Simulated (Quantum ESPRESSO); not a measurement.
# Carriers in PbS (Galena)

How do electrons and holes move in PbS (Galena)? Find the band edges, their curvature and the transport coefficients against doping.

Calculated with Quantum ESPRESSO 7.5; DFT PBE, scalar-relativistic, plane waves, PseudoDojo norm-conserving pseudopotentials, table sr-pbe-0.4.1-standard.

The database entry behind the starting cell differs from later determinations by our own check (about 0.1 % short), so it need not match the best structure at ambient conditions.

### 1. The structure

The structure is cubic, space group Fm-3m (No. 225). The conventional cell has a = 5.931 Å, b = 5.931 Å, c = 5.931 Å, α = 90.00°, β = 90.00°, γ = 90.00°. Nearest to Pb lie 6 S at 2.97 Å. Nearest to S lie 6 Pb at 2.97 Å. Farther neighbours and most contacts between anions are not listed.

### 2. A first look on a coarse mesh

A cheap first run: it tells metal from semiconductor and sets the mesh and the occupations of what follows.

Input file probe.in:

```
&CONTROL
  calculation = 'scf'
  prefix      = 'x'
  outdir      = './tmp'
  pseudo_dir  = './pseudo'
  tprnfor     = .true.
  tstress     = .true.
  verbosity   = 'high'
/
&SYSTEM
  ibrav       = 0
  nat         = 2
  ntyp        = 2
  ecutwfc     = 62.0
  occupations = 'smearing'
  smearing    = 'gaussian'
  degauss     = 0.01
/
&ELECTRONS
  conv_thr         = 1.0d-07
  mixing_beta      = 0.7
  electron_maxstep = 100
/
ATOMIC_SPECIES
 Pb    207.2000  Pb.upf
 S      32.0600  S.upf
CELL_PARAMETERS angstrom
     0.000000000    2.965750000    2.965750000
     2.965750000    0.000000000    2.965750000
     2.965750000    2.965750000    0.000000000
ATOMIC_POSITIONS crystal
 Pb     0.000000000   0.000000000   0.000000000
 S      0.500000000   0.500000000   0.500000000
K_POINTS automatic
 6 6 6 0 0 0
```

On the command line:

```sh
> OMP_NUM_THREADS=1 mpirun -n 4 pw.x -nk 4 -in probe.in > probe.out
```

What it wrote:

```text
Program PWSCF v.7.5

     This program is part of the open-source Quantum ESPRESSO suite
     for quantum simulation of materials; please cite
         "P. Giannozzi et al., J. Phys.:Condens. Matter 21 395502 (2009);
         "P. Giannozzi et al., J. Phys.:Condens. Matter 29 465901 (2017);
         "P. Giannozzi et al., J. Chem. Phys. 152 154105 (2020);
     in publications or presentations arising from this work. More details at

     Message from routine setup:
     using ibrav=0 with symmetry is DISCOURAGED, use correct ibrav instead

     G-vector sticks info
     --------------------
     sticks:   dense  smooth     PW     G-vecs:    dense   smooth      PW
     Sum        1069    1069    313                23289    23289    3719

     Using Slab Decomposition

     bravais-lattice index     =            0
     lattice parameter (alat)  =       7.9259  a.u.
     unit-cell volume          =     352.0710 (a.u.)^3
     number of atoms/cell      =            2
     number of atomic types    =            2
     number of electrons       =        20.00
     number of Kohn-Sham states=           14
     kinetic-energy cutoff     =      62.0000  Ry
     charge density cutoff     =     248.0000  Ry
     scf convergence threshold =      1.0E-07
     mixing beta               =       0.7000
     number of iterations used =            8  plain     mixing
     Exchange-correlation= PBE
                           (   1   4   3   4   0   0   0)

     celldm(1)=   7.925897  celldm(2)=   0.000000  celldm(3)=   0.000000
     celldm(4)=   0.000000  celldm(5)=   0.000000  celldm(6)=   0.000000

     crystal axes: (cart. coord. in units of alat)
               a(1) = (   0.000000   0.707107   0.707107 )
               a(2) = (   0.707107   0.000000   0.707107 )
               a(3) = (   0.707107   0.707107   0.000000 )

     reciprocal axes: (cart. coord. in units 2 pi/alat)
               b(1) = ( -0.707107  0.707107  0.707107 )
               b(2) = (  0.707107 -0.707107  0.707107 )
               b(3) = (  0.707107  0.707107 -0.707107 )

     PseudoPot. # 1 for Pb read from file:
     ./pseudo/Pb.upf
     Pseudo is Norm-conserving + core correction, Zval = 14.0
     Using radial grid of 1678 points,  6 beta functions with:
                l(1) =   0
                l(2) =   0
                l(3) =   1
                l(4) =   1
                l(5) =   2
                l(6) =   2

     PseudoPot. # 2 for S  read from file:
     ./pseudo/S.upf
     Pseudo is Norm-conserving + core correction, Zval =  6.0
     Using radial grid of 1146 points,  6 beta functions with:
                l(1) =   0
                l(2) =   0
                l(3) =   1
                l(4) =   1
                l(5) =   2
                l(6) =   2

     atomic species   valence    mass     pseudopotential
     Pb               14.00   207.20000     Pb( 1.00)
     S                 6.00    32.06000     S ( 1.00)

     48 Sym. Ops., with inversion, found

                                    s                        frac. trans.

      isym =  1     identity

 cryst.   s( 1) = (     1          0          0      )
                  (     0          1          0      )
                  (     0          0          1      )

 cart.    s( 1) = (  1.0000000 -0.0000000  0.0000000 )
                  ( -0.0000000  1.0000000  0.0000000 )
                  ( -0.0000000  0.0000000  1.0000000 )

      isym =  2     180 deg rotation - cart. axis [0,0,1]

 cryst.   s( 2) = (     0          1         -1      )
                  (     1          0         -1      )
                  (     0          0         -1      )

 cart.    s( 2) = ( -1.0000000  0.0000000  0.0000000 )
                  (  0.0000000 -1.0000000  0.0000000 )
                  (  0.0000000 -0.0000000  1.0000000 )

      isym =  3     180 deg rotation - cart. axis [0,1,0]

 cryst.   s( 3) = (     0         -1          1      )
                  (     0         -1          0      )
                  (     1         -1          0      )

 cart.    s( 3) = ( -1.0000000 -0.0000000 -0.0000000 )
                  (  0.0000000  1.0000000 -0.0000000 )
                  (  0.0000000  0.0000000 -1.0000000 )

      isym =  4     180 deg rotation - cart. axis [1,0,0]

 cryst.   s( 4) = (    -1          0          0      )
                  (    -1          0          1      )
                  (    -1          1          0      )

 cart.    s( 4) = (  1.0000000  0.0000000 -0.0000000 )
                  ( -0.0000000 -1.0000000 -0.0000000 )
                  ( -0.0000000 -0.0000000 -1.0000000 )

      isym =  5     180 deg rotation - cart. axis [1,1,0]

 cryst.   s( 5) = (    -1          0          1      )
[...]
cart.    s( 5) = ( -0.0000000  1.0000000 -0.0000000 )
[...]
isym =  6     180 deg rotation - cart. axis [1,-1,0]

 cryst.   s( 6) = (     0         -1          0      )
[...]
cart.    s( 6) = (  0.0000000 -1.0000000 -0.0000000 )
[...]
isym =  7      90 deg rotation - cart. axis [0,0,-1]

 cryst.   s( 7) = (     0          1          0      )
[...]
cart.    s( 7) = (  0.0000000  1.0000000  0.0000000 )
[...]
isym =  8      90 deg rotation - cart. axis [0,0,1]

 cryst.   s( 8) = (     1          0         -1      )
[...]
cart.    s( 8) = ( -0.0000000 -1.0000000  0.0000000 )
[...]
isym =  9     180 deg rotation - cart. axis [1,0,1]

 cryst.   s( 9) = (    -1          1          0      )
[...]
cart.    s( 9) = (  0.0000000  0.0000000  1.0000000 )
[...]
isym = 10     180 deg rotation - cart. axis [-1,0,1]

 cryst.   s(10) = (     0          0         -1      )
[...]
cart.    s(10) = ( -0.0000000  0.0000000 -1.0000000 )
[...]
isym = 11      90 deg rotation - cart. axis [0,1,0]

 cryst.   s(11) = (     0          0          1      )
[...]
cart.    s(11) = ( -0.0000000 -0.0000000  1.0000000 )
[...]
isym = 12      90 deg rotation - cart. axis [0,-1,0]

 cryst.   s(12) = (     1         -1          0      )
[...]
cart.    s(12) = (  0.0000000 -0.0000000 -1.0000000 )
[...]
isym = 13     180 deg rotation - cart. axis [0,1,1]

 cryst.   s(13) = (     1          0          0      )
[...]
cart.    s(13) = ( -1.0000000  0.0000000 -0.0000000 )
[...]
k = 0.2357 0.0000-0.0000 (  2882 PWs)   bands (ev):

    -8.1053  -8.1047  -8.0842  -8.0842  -8.0744  -4.5732   1.9009   6.2034
     6.2034   7.6127  11.0497  13.5317  13.5317  14.1254

     occupation numbers
     1.0000   1.0000   1.0000   1.0000   1.0000   1.0000   1.0000   1.0000
     1.0000   1.0000   0.0000   0.0000   0.0000   0.0000

          k = 0.3536 0.1179-0.1179 (  2900 PWs)   bands (ev):

    -8.1311  -8.1035  -8.0872  -8.0709  -8.0569  -4.0852   1.0470   6.0825
     6.1250   7.2827  10.7487  12.4753  12.7645  14.5994

     occupation numbers
     1.0000   1.0000   1.0000   1.0000   1.0000   1.0000   1.0000   1.0000
     1.0000   1.0000   0.0000   0.0000   0.0000   0.0000

          k =-0.2357-0.4714 0.4714 (  2909 PWs)   bands (ev):

    -8.1407  -8.0994  -8.0919  -8.0639  -8.0476  -3.5551   0.1730   5.7461
     6.3546   7.2866  10.5006  11.6351  12.2004  16.0189

     occupation numbers
     1.0000   1.0000   1.0000   1.0000   1.0000   1.0000   1.0000   1.0000
     1.0000   1.0000   0.0000   0.0000   0.0000   0.0000

          k =-0.1179-0.3536 0.3536 (  2912 PWs)   bands (ev):

    -8.1263  -8.1034  -8.0886  -8.0618  -8.0611  -3.7007   0.3249   5.4273
     6.8344   8.0028   9.9191  11.0137  12.5982  16.8546

     occupation numbers
     1.0000   1.0000   1.0000   1.0000   1.0000   1.0000   1.0000   1.0000
     1.0000   1.0000   0.0000   0.0000   0.0000   0.0000

          k = 0.0000-0.2357 0.2357 (  2882 PWs)   bands (ev):

[...]
occupation numbers
[...]
k = 0.4714 0.0000-0.0000 (  2902 PWs)   bands (ev):

[...]
occupation numbers
[...]
k =-0.1179-0.5893 0.5893 (  2907 PWs)   bands (ev):

[...]
occupation numbers
[...]
k =-0.0000-0.4714 0.4714 (  2904 PWs)   bands (ev):

[...]
occupation numbers
[...]
k =-0.7071 0.0000 0.0000 (  2914 PWs)   bands (ev):

    -8.2366  -8.1244  -8.0550  -8.0379  -8.0379  -3.2180   1.5032   3.5097
[...]
occupation numbers
     1.0000   1.0000   1.0000   1.0000   1.0000   1.0000   1.0000   1.0000
[...]
k =-0.2357-0.4714 0.7071 (  2902 PWs)   bands (ev):

    -8.1603  -8.0998  -8.0867  -8.0575  -8.0544  -3.6001   0.6861   5.0632
[...]
occupation numbers
     1.0000   1.0000   1.0000   1.0000   1.0000   1.0000   1.0000   1.0000
     1.0000   1.0000   0.0000   0.0000   0.0000   0.0000

          k =-0.1179-0.3536 0.5893 (  2908 PWs)   bands (ev):

    -8.1712  -8.0923  -8.0776  -8.0766  -8.0450  -3.3040   0.4607   4.7411
     4.9926   7.6775  10.5727  12.8391  13.1698  16.7327

     occupation numbers
     1.0000   1.0000   1.0000   1.0000   1.0000   1.0000   1.0000   1.0000
     1.0000   1.0000   0.0000   0.0000   0.0000   0.0000

          k =-0.7071 0.2357 0.0000 (  2904 PWs)   bands (ev):

    -8.2047  -8.1037  -8.0718  -8.0605  -8.0379  -3.1891   0.9149   3.8766
     4.7378   6.9045  11.8654  12.9746  13.8163  15.5786

     occupation numbers
     1.0000   1.0000   1.0000   1.0000   1.0000   1.0000   1.0000   1.0000
     1.0000   1.0000   0.0000   0.0000   0.0000   0.0000

     the Fermi energy is     8.8898 ev

!    total energy              =    -162.91798903 Ry
     estimated scf accuracy    <          3.7E-09 Ry
     smearing contrib. (-TS)   =      -0.00003263 Ry
     internal energy E=F+TS    =    -162.91795640 Ry

     The total energy is F=E-TS. E is the sum of the following terms:
     one-electron contribution =     -35.82589325 Ry
     hartree contribution      =      30.48037386 Ry
     xc contribution           =     -46.34279295 Ry
     ewald contribution        =    -111.22964405 Ry

     convergence has been achieved in   9 iterations

     Forces acting on atoms (cartesian axes, Ry/au):

     atom    1 type  1   force =     0.00000000   -0.00000000    0.00000000
     atom    2 type  2   force =    -0.00000000    0.00000000   -0.00000000
     The non-local contrib.  to forces
     atom    1 type  1   force =    -0.00000000   -0.00000000    0.00000000
     atom    2 type  2   force =    -0.00000000   -0.00000000    0.00000000
     The ionic contribution  to forces
     atom    1 type  1   force =     0.00000000    0.00000000    0.00000000
     atom    2 type  2   force =     0.00000000   -0.00000000    0.00000000
     The local contribution  to forces
     atom    1 type  1   force =    -0.00000000   -0.00000000   -0.00000000
     atom    2 type  2   force =    -0.00000000   -0.00000000   -0.00000000
     The core correction contribution to forces
     atom    1 type  1   force =    -0.00000000   -0.00000000    0.00000000
     atom    2 type  2   force =    -0.00000000    0.00000000   -0.00000000
     The Hubbard contrib.    to forces
     atom    1 type  1   force =     0.00000000    0.00000000    0.00000000
     atom    2 type  2   force =     0.00000000    0.00000000    0.00000000
     The SCF correction term to forces
     atom    1 type  1   force =     0.00000000   -0.00000000   -0.00000000
     atom    2 type  2   force =    -0.00000000   -0.00000000   -0.00000000

     Total force =     0.000000     Total SCF correction =     0.000000

     Computing stress (Cartesian axis) and pressure

          total   stress  (Ry/bohr**3)                   (kbar)     P=       22.20
   0.00015089  -0.00000000  -0.00000000           22.20       -0.00       -0.00
  -0.00000000   0.00015089  -0.00000000           -0.00       22.20       -0.00
  -0.00000000  -0.00000000   0.00015089           -0.00       -0.00       22.20

     kinetic stress (kbar)  21415.93     -0.00      0.00
                               -0.00  21415.93     -0.00
                                0.00     -0.00  21415.93

     local   stress (kbar)   1545.63     -0.00      0.00
                               -0.00   1545.63     -0.00
                                0.00     -0.00   1545.63

     nonloc. stress (kbar)  -7634.75      0.00      0.00
                                0.00  -7634.75      0.00
                                0.00      0.00  -7634.75

     hartree stress (kbar)   4245.18     -0.00     -0.00
                               -0.00   4245.18      0.00
                               -0.00      0.00   4245.18

     exc-cor stress (kbar)   7141.73      0.00     -0.00
                                0.00   7141.73     -0.00
                               -0.00     -0.00   7141.73

     corecor stress (kbar) -11199.91     -0.00      0.00
                               -0.00 -11199.91      0.00
                                0.00      0.00 -11199.91

     ewald   stress (kbar) -15491.62      0.00      0.00
                                0.00 -15491.62      0.00
                                0.00      0.00 -15491.62

     hubbard stress (kbar)      0.00      0.00      0.00
                                0.00      0.00      0.00
                                0.00      0.00      0.00

     DFT-D   stress (kbar)      0.00      0.00      0.00
[...]
XDM     stress (kbar)      0.00      0.00      0.00
[...]
dft-nl  stress (kbar)      0.00      0.00      0.00
                                0.00      0.00      0.00
                                0.00      0.00      0.00

     TS-vdW  stress (kbar)      0.00      0.00      0.00
                                0.00      0.00      0.00
                                0.00      0.00      0.00

     MDB     stress (kbar)      0.00      0.00      0.00
                                0.00      0.00      0.00
                                0.00      0.00      0.00

     3D-RISM stress (kbar)      0.00      0.00      0.00
                                0.00      0.00      0.00
                                0.00      0.00      0.00

     Writing all to output data dir ./tmp/x.save/ :
     XML data file, charge density, pseudopotentials, collected wavefunctions

   JOB DONE.
```

Wall time 3.2 s (4 MPI ranks of Arm Neoverse V2, shared host); peak memory 0.08 GiB.

Numbers from this step:

```yaml
free_energy: -2216.6122 eV
energy_per_atom: -1108.3060 eV
volume_per_atom: 26.09 Å³
pressure: 2.220 GPa
gap_on_the_ground_state_mesh: 0.3708 eV
```

The cell starts compressed (2.2 GPa), and the mesh shows a gap of 0.37 eV.

[end of part 1 of 4]

[Launcher and loader lines and one remark on files are left out of these logs.]

[Logs are printed without paths, hosts, clocks, repeated set-up lines and the standing remarks that a program may print on its own settings, such as how far it seeks lower states.]

[Hosts, paths, dates, database ids (printed as entryN), source tags and the programs' standing remarks are cut or masked in the printed files.]
